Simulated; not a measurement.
## Elastic response of a frame of amorphous polystyrene (as short chains C42H46) from 400 K (352 atoms)

How stiff is a frame of amorphous polystyrene (as short chains C42H46) from 400 K (352 atoms)?

Program: an electronic-structure code. Level of theory: Kohn-Sham DFT, PBE+D4, PAW (set soft_2), plane waves. Results are calculated unless marked as measured.

**1. The structure**

The cell holds 352 atoms: 168 C and 184 H. Cell: a = 15.736 Å, b = 15.736 Å, c = 15.736 Å, α = 90.0°, β = 90.0°, γ = 90.0°. 4 polystyrene chains of 5 units with methyl end groups placed at random, at 0.939 g/cm³; overlaps pushed apart, then 20 ps at 800 K with MMFF94 bonds, angles, torsions, charges and radii (Halgren, J. Comput. Chem. 17, 490 (1996)) in harmonic and 12-6 forms. Snapshot after 30 ps at 400 K and fixed volume.

What the set-up can't give: The network of contacts between molecules at the start is that of the classical potential that made the cell, and needn't be the one that DFT or experiment would give. Sampling is at Γ alone.

**2. Single point at the start**

A single point comes first, to see the forces before anything moves.

Input file input.yaml:

```yaml
crystal:
  lattice:
    - [15.73573, 0.0, 0.0]
    - [0.0, 15.73573, 0.0]
    - [0.0, 0.0, 15.73573]
  atoms:
    - { symbol: C, position: [0.00356, 0.80121, 0.51741] }
    - { symbol: C, position: [0.99682, 0.81967, 0.42288] }
    - { symbol: C, position: [0.04727, 0.76275, 0.36193] }
    - { symbol: C, position: [0.02164, 0.7803, 0.27318] }
    - { symbol: C, position: [0.00046, 0.86338, 0.24707] }
    - { symbol: C, position: [0.98303, 0.88516, 0.16316] }
    - { symbol: C, position: [0.98282, 0.81721, 0.10254] }
    - { symbol: C, position: [0.99455, 0.73326, 0.12396] }
    - { symbol: C, position: [0.00959, 0.71496, 0.21236] }
    - { symbol: C, position: [0.14349, 0.7704, 0.36354] }
    - { symbol: C, position: [0.18452, 0.86311, 0.35871] }
    - { symbol: C, position: [0.18196, 0.90105, 0.4446] }
    - { symbol: C, position: [0.21203, 0.85523, 0.51202] }
    - { symbol: C, position: [0.20709, 0.88696, 0.59095] }
    - { symbol: C, position: [0.17989, 0.97, 0.60608] }
    - { symbol: C, position: [0.14917, 0.01769, 0.53831] }
    - { symbol: C, position: [0.1507, 0.9848, 0.45535] }
    - { symbol: C, position: [0.27762, 0.85827, 0.33338] }
    - { symbol: C, position: [0.29801, 0.84615, 0.23664] }
    - { symbol: C, position: [0.29514, 0.75454, 0.20516] }
    - { symbol: C, position: [0.23397, 0.71622, 0.1525] }
    - { symbol: C, position: [0.23253, 0.62997, 0.1381] }
    - { symbol: C, position: [0.29845, 0.58015, 0.16991] }
    - { symbol: C, position: [0.36312, 0.61601, 0.22203] }
    - { symbol: C, position: [0.36198, 0.70393, 0.23589] }
    - { symbol: C, position: [0.24257, 0.90866, 0.18054] }
    - { symbol: C, position: [0.26351, 0.92498, 0.0892] }
    - { symbol: C, position: [0.34196, 0.96758, 0.06244] }
    - { symbol: C, position: [0.36468, 0.96618, 0.97641] }
    - { symbol: C, position: [0.44116, 0.99958, 0.95249] }
    - { symbol: C, position: [0.50102, 0.02232, 0.0067] }
    - { symbol: C, position: [0.47852, 0.03143, 0.09253] }
    [... 314 atom lines left out ...]
    - { symbol: H, position: [0.74862, 0.96358, 0.04174] }
    - { symbol: H, position: [0.7244, 0.04887, 0.16462] }
    - { symbol: H, position: [0.78693, 0.19146, 0.18515] }
    - { symbol: H, position: [0.99005, 0.21637, 0.15982] }
    - { symbol: H, position: [0.01234, 0.32788, 0.16138] }
    - { symbol: H, position: [0.91524, 0.27964, 0.21008] }
kpoints:
  mp_grid: { grid: [1, 1, 1] }
hamiltonian:
  xc: pbe
  dispersion: d4
scf:
  occupations: { method: fixed }
output:
  forces: true
```

On the command line:

```bash
$ dft run input.yaml --threads 4 --pin off --max-ram 8192MiB --backend cpu --events-out ev --progress --plain --runs-dir out
```

Numbers of over 12 decimals in the logs are rounded to 6 here.

The program printed:

```text
[...]
Pseudopotentials: kind: paw
Pseudopotential: C, paw, valence charge 4, recommended cutoff 420 eV (normal), C.paw
Pseudopotential: H, paw, valence charge 1, recommended cutoff 420 eV (normal), H.paw
[... 5 lines on functional and potentials left out ...]
Crystal: 352 atoms, lattice volume = 3896.374 Å³
Basis set: ecut = 420 eV, 76237 PW (Γ), exchange–correlation on 216×216×216 points (8 copies of the dense FFT grid, shifted against one another)
Bands: 780, of which v1, the nominal top of the filled ones, is band 428 counted from 1 (427 counted from 0)
Symmetry: 1 space group operations
Space group: P1 (ITA 1), of the structure as read, at distance tolerance 1.6e-4 Å
k-points: 1
[... 5 lines on functional and potentials left out ...]
Initial density: superposition of atomic densities (neutral atoms: chi_scale 0, normalization atom), corrected by the library's trained network
Initial wavefunctions: pseudopotential atomic-orbital guess
[...]
SCF iter   1: F=—  HF=-45103.036803 eV  |F-HF|=—  |Δ(HF+E_count)|=         —  Δρ=3.36e-3  dr2=6.62e-1  ethr=1.77e-3  ⟨swp⟩=5.0  Hψ=2442  notcnv=0  defer=341
preconditioner: auto → Resta (q_TF=auto, 2.119 Å⁻¹)  ε∞=2.3  [insulator: Δε(μ)=3.920 eV  Ē_g=15.275 eV  n_scr=618 (ndim 8)  ℏωp=17.4 eV  f_vac=0.275  ε∞_Penn≈2.3]
SCF iter   2: F=—  HF=-45102.987717 eV  |F-HF|=—  |Δ(HF+E_count)|=   4.91e-2  Δρ=1.73e-3  dr2=1.35e-1  ethr=7.73e-5  ⟨swp⟩=2.0  Hψ=1068  notcnv=0  defer=349
SCF iter   3: F=—  HF=-45103.021194 eV  |F-HF|=—  |Δ(HF+E_count)|=   3.35e-2  Δρ=6.62e-4  dr2=2.86e-2  ethr=1.57e-5  ⟨swp⟩=3.0  Hψ=767  notcnv=0  defer=133
automatic band count: iteration 3 solves 563 bands in place of 780: the levels show a gap, and the empty bands left out lie too high to hold charge; the band table lists the bands solved (type scf.n_extra_bands for more)
SCF iter   4: F=—  HF=-45103.025929 eV  |F-HF|=—  |Δ(HF+E_count)|=   4.73e-3  Δρ=2.15e-4  dr2=3.50e-3  ethr=3.34e-6  ⟨swp⟩=3.0  Hψ=782  notcnv=0  defer=133
SCF iter   5: F=—  HF=-45103.026448 eV  |F-HF|=—  |Δ(HF+E_count)|=   5.20e-4  Δρ=8.91e-5  dr2=5.72e-4  ethr=4.09e-7  ⟨swp⟩=2.0  Hψ=852  notcnv=0  defer=133
[...]
SCF iter   9: F=—  HF=-45103.030336 eV  |F-HF|=—  |Δ(HF+E_count)|=   1.83e-7  Δρ=2.17e-6  dr2=3.23e-7  ethr=1.93e-10  ⟨swp⟩=2.0  Hψ=855  notcnv=0  defer=132
SCF iter  10: F=-45103.030336 eV  HF=-45103.030336 eV  |F-HF|=7.58e-9  |Δ(HF+E_count)|=   4.44e-9  Δρ=7.39e-7  dr2=3.83e-8  ethr=1.17e-11  ⟨swp⟩=4.0  Hψ=1757  notcnv=0
SCF 1 converged in 10 iterations: F = -45103.030336 eV  dr2 = 3.83e-8
[...]
SCF converged after 10 iterations
Free energy (F): -45103.030336 eV
Harris-Foulkes:  -45103.030336 eV  (|F-HF|=7.58e-9)
Internal energy: -45103.030336 eV  (E = F + TS)
E sigma→0 (E₀):  -45103.030336 eV
Fermi energy:    -0.764155 eV
--- Per-component energies (eV) ---
[...]
Σ components = -45103.030336   (vs F -45103.030336, Δ=0.00e0)
--- Forces (eV/Å), atoms counted from 1 ---
  atom   1  C      1.25828908    -1.02725328     0.49016639
  atom   2  C      2.52671477     1.10043627     0.56068296
  atom   3  C     -1.28368062    -0.58895588     0.12355286
  atom   4  C     -1.45265557     0.00347695    -1.53668266
[...]
atom 352  H      0.34819763     0.48624016     0.13252542
  max |Σ_I F_I| component: 7.68e-5 eV/Å
```

The job ended after 61 s (4 threads of Arm Neoverse V2, shared host; peak memory 5.5 GiB).

In the SCF lines HF is the Harris–Foulkes energy and dr2 the Hartree energy of the density residual, in eV; the loop may stop once dr2 is under the threshold and the program's other checks hold. Hψ counts applications of the Hamiltonian.

The program notes that it cut back its work space to fit the memory limit.

The r.m.s. force at the start is 1.0 eV/Å.

**3. Cell and atoms relaxed**

The cell is relaxed with the atoms, since the starting lattice needn't suit this functional.

Input file input.yaml:

```yaml
crystal:
  lattice:
    - [15.73573, 0.0, 0.0]
    - [0.0, 15.73573, 0.0]
    - [0.0, 0.0, 15.73573]
  atoms:
    [... the 352 atom lines of step 2 ...]
kpoints:
  mp_grid: { grid: [1, 1, 1] }
hamiltonian:
  xc: pbe
  dispersion: d4
scf:
  occupations: { method: fixed }
output:
  forces: true
relax:
  f_tol: 0.05
  max_steps: 150
  cell: {}
```

The program printed:

```text
[...]
Crystal: 352 atoms, lattice volume = 3896.374 Å³
Basis set: ecut = 420 eV, 76237 PW (Γ), exchange–correlation on 216×216×216 points (8 copies of the dense FFT grid, shifted against one another)
Bands: 780, of which v1, the nominal top of the filled ones, is band 428 counted from 1 (427 counted from 0)
Symmetry: 1 space group operations
[...]
k-points: 1
[...]
SCF iter   1: F=—  HF=-45103.036808 eV  |F-HF|=—  |Δ(HF+E_count)|=         —  Δρ=3.36e-3  dr2=6.62e-1  ethr=1.77e-3  ⟨swp⟩=5.0  Hψ=2442  notcnv=0  defer=341
[...]
SCF iter   5: F=—  HF=-45103.026441 eV  |F-HF|=—  |Δ(HF+E_count)|=   5.41e-4  Δρ=8.91e-5  dr2=5.72e-4  ethr=4.09e-7  ⟨swp⟩=2.0  Hψ=852  notcnv=0  defer=133
[...]
SCF iter   9: F=—  HF=-45103.030336 eV  |F-HF|=—  |Δ(HF+E_count)|=   1.83e-7  Δρ=2.17e-6  dr2=3.23e-7  ethr=1.93e-10  ⟨swp⟩=2.0  Hψ=855  notcnv=0  defer=132
SCF iter  10: F=-45103.030336 eV  HF=-45103.030336 eV  |F-HF|=7.57e-9  |Δ(HF+E_count)|=   4.39e-9  Δρ=7.40e-7  dr2=3.83e-8  ethr=1.17e-11  ⟨swp⟩=4.0  Hψ=1757  notcnv=0
SCF 1 converged in 10 iterations: F = -45103.030336 eV  dr2 = 3.83e-8
[...]
relax step   1: F+E_penalty+E_count = -45103.03033558 eV  Δ(F+E_penalty+E_count) = +0.000e0 eV  max|allowed force component| = 4.180e0 eV/Å  Δτ_max = 0.0000 Å  P = +2.368 GPa  Ω = 3896.374 Å³  (10 SCF iters, dr2 threshold 1.00e-7 eV, accepted)
[... from here on, the SCF cycles and remarks between the steps are left out ...]
relax step   2: F+E_penalty+E_count = -45116.26304558 eV  Δ(F+E_penalty+E_count) = -1.323e1 eV  max|allowed force component| = 1.769e0 eV/Å  Δτ_max = 0.1912 Å  P = -0.264 GPa  Ω = 3967.164 Å³  energy of the carried Pulay correction = -1.429e-1 eV  (7 SCF iters, dr2 threshold 3.52e-5 eV, accepted)
relax step   3: F+E_penalty+E_count = -45118.70143187 eV  Δ(F+E_penalty+E_count) = -2.438e0 eV  max|allowed force component| = 9.678e-1 eV/Å  Δτ_max = 0.1940 Å  P = -0.585 GPa  Ω = 3954.980 Å³  energy of the carried Pulay correction = -1.185e-1 eV  (6 SCF iters, dr2 threshold 3.52e-5 eV, accepted)
relax step   4: F+E_penalty+E_count = -45119.44607401 eV  Δ(F+E_penalty+E_count) = -7.446e-1 eV  max|allowed force component| = 3.473e-1 eV/Å  Δτ_max = 0.2000 Å  P = -0.216 GPa  Ω = 3889.507 Å³  energy of the carried Pulay correction = +1.401e-2 eV  (7 SCF iters, dr2 threshold 3.52e-5 eV, accepted)
relax step   5: F+E_penalty+E_count = -45119.73678259 eV  Δ(F+E_penalty+E_count) = -2.907e-1 eV  max|allowed force component| = 7.390e-2 eV/Å  Δτ_max = 0.2000 Å  P = -0.026 GPa  Ω = 3859.774 Å³  energy of the carried Pulay correction = +7.493e-2 eV  (8 SCF iters, dr2 threshold 7.54e-6 eV, accepted)
relax step   6: F+E_penalty+E_count = -45119.87912509 eV  Δ(F+E_penalty+E_count) = -1.423e-1 eV  max|allowed force component| = 3.030e-1 eV/Å  Δτ_max = 0.1949 Å  P = -0.092 GPa  Ω = 3843.739 Å³  energy of the carried Pulay correction = +1.080e-1 eV  (9 SCF iters, dr2 threshold 3.41e-7 eV, accepted)
relax step   7: F+E_penalty+E_count = -45119.97255703 eV  Δ(F+E_penalty+E_count) = -9.343e-2 eV  max|allowed force component| = 2.369e-1 eV/Å  Δτ_max = 0.1946 Å  P = -0.044 GPa  Ω = 3833.449 Å³  energy of the carried Pulay correction = +1.293e-1 eV  (8 SCF iters, dr2 threshold 5.74e-6 eV, accepted)
relax step   8: F+E_penalty+E_count = -45120.05983868 eV  Δ(F+E_penalty+E_count) = -8.728e-2 eV  max|allowed force component| = 7.697e-2 eV/Å  Δτ_max = 0.1936 Å  P = -0.071 GPa  Ω = 3820.810 Å³  energy of the carried Pulay correction = +1.555e-1 eV  (8 SCF iters, dr2 threshold 3.51e-6 eV, accepted)
relax step   9: F+E_penalty+E_count = -45120.10473464 eV  Δ(F+E_penalty+E_count) = -4.490e-2 eV  max|allowed force component| = 2.486e-1 eV/Å  Δτ_max = 0.1934 Å  P = -0.010 GPa  Ω = 3812.882 Å³  energy of the carried Pulay correction = +1.720e-1 eV  (9 SCF iters, dr2 threshold 3.70e-7 eV, accepted)
relax step  10: F+E_penalty+E_count = -45120.12390977 eV  Δ(F+E_penalty+E_count) = -1.918e-2 eV  max|allowed force component| = 4.052e-1 eV/Å  Δτ_max = 0.1626 Å  P = +0.126 GPa  Ω = 3810.075 Å³  energy of the carried Pulay correction = +1.778e-1 eV  (8 SCF iters, dr2 threshold 3.86e-6 eV, accepted)
relax step  11: F+E_penalty+E_count = -45120.12514758 eV  Δ(F+E_penalty+E_count) = -1.238e-3 eV  max|allowed force component| = 6.907e-1 eV/Å  Δτ_max = 0.1941 Å  P = -0.219 GPa  Ω = 3803.820 Å³  energy of the carried Pulay correction = +1.909e-1 eV  (7 SCF iters, dr2 threshold 1.03e-5 eV, rejected (line search))
relax step  12: F+E_penalty+E_count = -45120.14567358 eV  Δ(F+E_penalty+E_count) = -2.176e-2 eV  max|allowed force component| = 7.988e-2 eV/Å  Δτ_max = 0.0483 Å  P = +0.004 GPa  Ω = 3810.798 Å³  energy of the carried Pulay correction = +1.763e-1 eV  (11 SCF iters, accepted)
[...]
relax step  17: F+E_penalty+E_count = -45120.18206783 eV  Δ(F+E_penalty+E_count) = -1.297e-2 eV  max|allowed force component| = 9.389e-2 eV/Å  Δτ_max = 0.1098 Å  P = -0.015 GPa  Ω = 3806.368 Å³  energy of the carried Pulay correction = +1.855e-1 eV  (8 SCF iters, dr2 threshold 3.00e-7 eV, accepted)
relax step  18: F+E_penalty+E_count = -45120.20113678 eV  Δ(F+E_penalty+E_count) = -1.907e-2 eV  max|allowed force component| = 8.048e-2 eV/Å  Δτ_max = 0.1664 Å  P = -0.041 GPa  Ω = 3802.905 Å³  energy of the carried Pulay correction = +1.928e-1 eV  (9 SCF iters, dr2 threshold 5.51e-7 eV, accepted)
relax step  19: F+E_penalty+E_count = -45120.21728925 eV  Δ(F+E_penalty+E_count) = -1.615e-2 eV  max|allowed force component| = 9.844e-2 eV/Å  Δτ_max = 0.1452 Å  P = -0.049 GPa  Ω = 3798.953 Å³  energy of the carried Pulay correction = +2.010e-1 eV  (9 SCF iters, dr2 threshold 4.05e-7 eV, accepted)
relax step  20: F+E_penalty+E_count = -45120.22916454 eV  Δ(F+E_penalty+E_count) = -1.188e-2 eV  max|allowed force component| = 1.130e-1 eV/Å  Δτ_max = 0.0991 Å  P = -0.049 GPa  Ω = 3795.717 Å³  energy of the carried Pulay correction = +2.078e-1 eV  (8 SCF iters, dr2 threshold 6.06e-7 eV, accepted)
relax step  21: F+E_penalty+E_count = -45120.23572944 eV  Δ(F+E_penalty+E_count) = -6.565e-3 eV  max|allowed force component| = 3.877e-1 eV/Å  Δτ_max = 0.1396 Å  P = +0.158 GPa  Ω = 3791.180 Å³  energy of the carried Pulay correction = +2.173e-1 eV  (9 SCF iters, dr2 threshold 7.99e-7 eV, rejected (line search))
relax step  22: F+E_penalty+E_count = -45120.24124741 eV  Δ(F+E_penalty+E_count) = -1.208e-2 eV  max|allowed force component| = 3.645e-2 eV/Å  Δτ_max = 0.0696 Å  P = +0.024 GPa  Ω = 3794.942 Å³  energy of the carried Pulay correction = +2.094e-1 eV  (11 SCF iters, accepted)
relax step  23: F+E_penalty+E_count = -45120.25298290 eV  Δ(F+E_penalty+E_count) = -1.174e-2 eV  max|allowed force component| = 3.441e-2 eV/Å  Δτ_max = 0.0971 Å  P = -0.010 GPa  Ω = 3793.872 Å³  energy of the carried Pulay correction = +2.117e-1 eV  (11 SCF iters, accepted)
relax step  24: F+E_penalty+E_count = -45120.06846909 eV  Δ(F+E_penalty+E_count) = +1.845e-1 eV  max|allowed force component| = 3.346e-2 eV/Å  Δτ_max = 0.0000 Å  P = -0.071 GPa  Ω = 3793.872 Å³  stress off target by 1.12e-1 GPa  SCF on the basis re-selected at this cell (its energy is not comparable with the rows above)  (5 SCF iters)
relax step  25: F+E_penalty+E_count = -45120.17550680 eV  Δ(F+E_penalty+E_count) = -1.070e-1 eV  max|allowed force component| = 7.213e-2 eV/Å  Δτ_max = 0.1435 Å  P = -0.027 GPa  Ω = 3753.673 Å³  energy of the carried Pulay correction = +8.356e-2 eV  (10 SCF iters, dr2 threshold 3.14e-8 eV, accepted)
relax step  26: F+E_penalty+E_count = -45120.21276863 eV  Δ(F+E_penalty+E_count) = -3.726e-2 eV  max|allowed force component| = 8.260e-2 eV/Å  Δτ_max = 0.1939 Å  P = -0.061 GPa  Ω = 3741.682 Å³  energy of the carried Pulay correction = +1.083e-1 eV  (9 SCF iters, dr2 threshold 3.25e-7 eV, accepted)
relax step  27: F+E_penalty+E_count = -45120.24554418 eV  Δ(F+E_penalty+E_count) = -3.278e-2 eV  max|allowed force component| = 1.526e-1 eV/Å  Δτ_max = 0.0645 Å  P = +0.047 GPa  Ω = 3728.159 Å³  energy of the carried Pulay correction = +1.356e-1 eV  (8 SCF iters, dr2 threshold 4.26e-7 eV, accepted)
relax step  28: F+E_penalty+E_count = -45120.23488556 eV  Δ(F+E_penalty+E_count) = +1.066e-2 eV  max|allowed force component| = 7.642e-2 eV/Å  Δτ_max = 0.1915 Å  P = -0.097 GPa  Ω = 3736.784 Å³  energy of the carried Pulay correction = +1.186e-1 eV  (8 SCF iters, dr2 threshold 1.46e-6 eV, accepted)
relax step  29: F+E_penalty+E_count = -45120.23172117 eV  Δ(F+E_penalty+E_count) = +3.164e-3 eV  max|allowed force component| = 5.561e-2 eV/Å  Δτ_max = 0.0485 Å  P = +0.009 GPa  Ω = 3741.639 Å³  energy of the carried Pulay correction = +1.086e-1 eV  (8 SCF iters, dr2 threshold 3.65e-7 eV, accepted)
relax step  30: F+E_penalty+E_count = -45120.24361229 eV  Δ(F+E_penalty+E_count) = -1.189e-2 eV  max|allowed force component| = 4.384e-2 eV/Å  Δτ_max = 0.0696 Å  P = +0.007 GPa  Ω = 3737.790 Å³  energy of the carried Pulay correction = +1.163e-1 eV  (8 SCF iters, dr2 threshold 1.93e-7 eV, accepted)
relax step  31: F+E_penalty+E_count = -45120.14817259 eV  Δ(F+E_penalty+E_count) = +9.544e-2 eV  max|allowed force component| = 4.346e-2 eV/Å  Δτ_max = 0.0000 Å  P = -0.009 GPa  Ω = 3737.790 Å³  stress off target by 3.43e-2 GPa  SCF on the basis re-selected at this cell (its energy is not comparable with the rows above)  (5 SCF iters)
[...]
SCF converged after 5 iterations
Free energy (F): -45120.148173 eV
[...]
Internal energy: -45120.148173 eV  (E = F + TS)
E sigma→0 (E₀):  -45120.148173 eV
Fermi energy:    -0.626346 eV
[...]
Σ components = -45120.148173   (vs F -45120.148173, Δ=0.00e0)
--- Forces (eV/Å), atoms counted from 1 ---
  atom   1  C      0.00657320    -0.02445508     0.04345618
  atom   2  C     -0.00031862     0.00996244    -0.00787721
  atom   3  C      0.00362607    -0.00332399     0.00260809
  atom   4  C      0.00224028    -0.00032585     0.00545613
[...]
atom 352  H      0.00540712     0.00200406    -0.01015607
  max |Σ_I F_I| component: 4.85e-6 eV/Å
--- Stress (GPa, compression-positive) ---
       -0.027435       0.009292       0.006015
        0.009291      -0.017043      -0.006570
        0.006013      -0.006571       0.016551
  P = ⅓ Tr σ = -0.0093 GPa (-0.093 kbar)
--- Relaxed structure (29 steps of the walk, 26 accepted, 2 SCFs on fresh bases) ---
  F+E_penalty+E_count = -45120.14817259 eV   max|allowed force component| = 4.346e-2 eV/Å   (the final SCF, on the basis selected at the relaxed cell)
  cell:  # Å, volume = 3737.7898 Å³
    - [15.267250, 0.127931, 0.060220]
    - [0.127931, 15.388990, -0.104917]
    - [0.060220, -0.104917, 15.911107]
  atoms:
    - { symbol: C, position: [-0.00765107, 0.725496, 0.496543] }
    - { symbol: C, position: [0.985536, 0.777068, 0.415772] }
    - { symbol: C, position: [0.038718, 0.735559, 0.342793] }
    - { symbol: C, position: [0.00894045, 0.766578, 0.257385] }
[...]
- { symbol: H, position: [0.951596, 0.299087, 0.226376] }
```

Wall time 31 min (4 threads); peak memory 5.5 GiB; 2 h of CPU time.

The relaxation converged after 29 steps, with a largest force component of 0.043 eV/Å.

(Part 1 of 2 ends here.)

[Logs are printed without paths, hosts, clocks, repeated set-up lines and the standing remarks that a program may print on its own settings, such as how far it seeks lower states.]

[Hosts, paths, dates, database ids (printed as entryN), source tags and the programs' standing remarks are cut or masked in the printed files.]

[The MMFF94 radii named for the starting cell were scaled by 0.96; in molecules described by MMFF94, hydrogen bound to N, O or S took a small fixed 12-6 site in their place.]
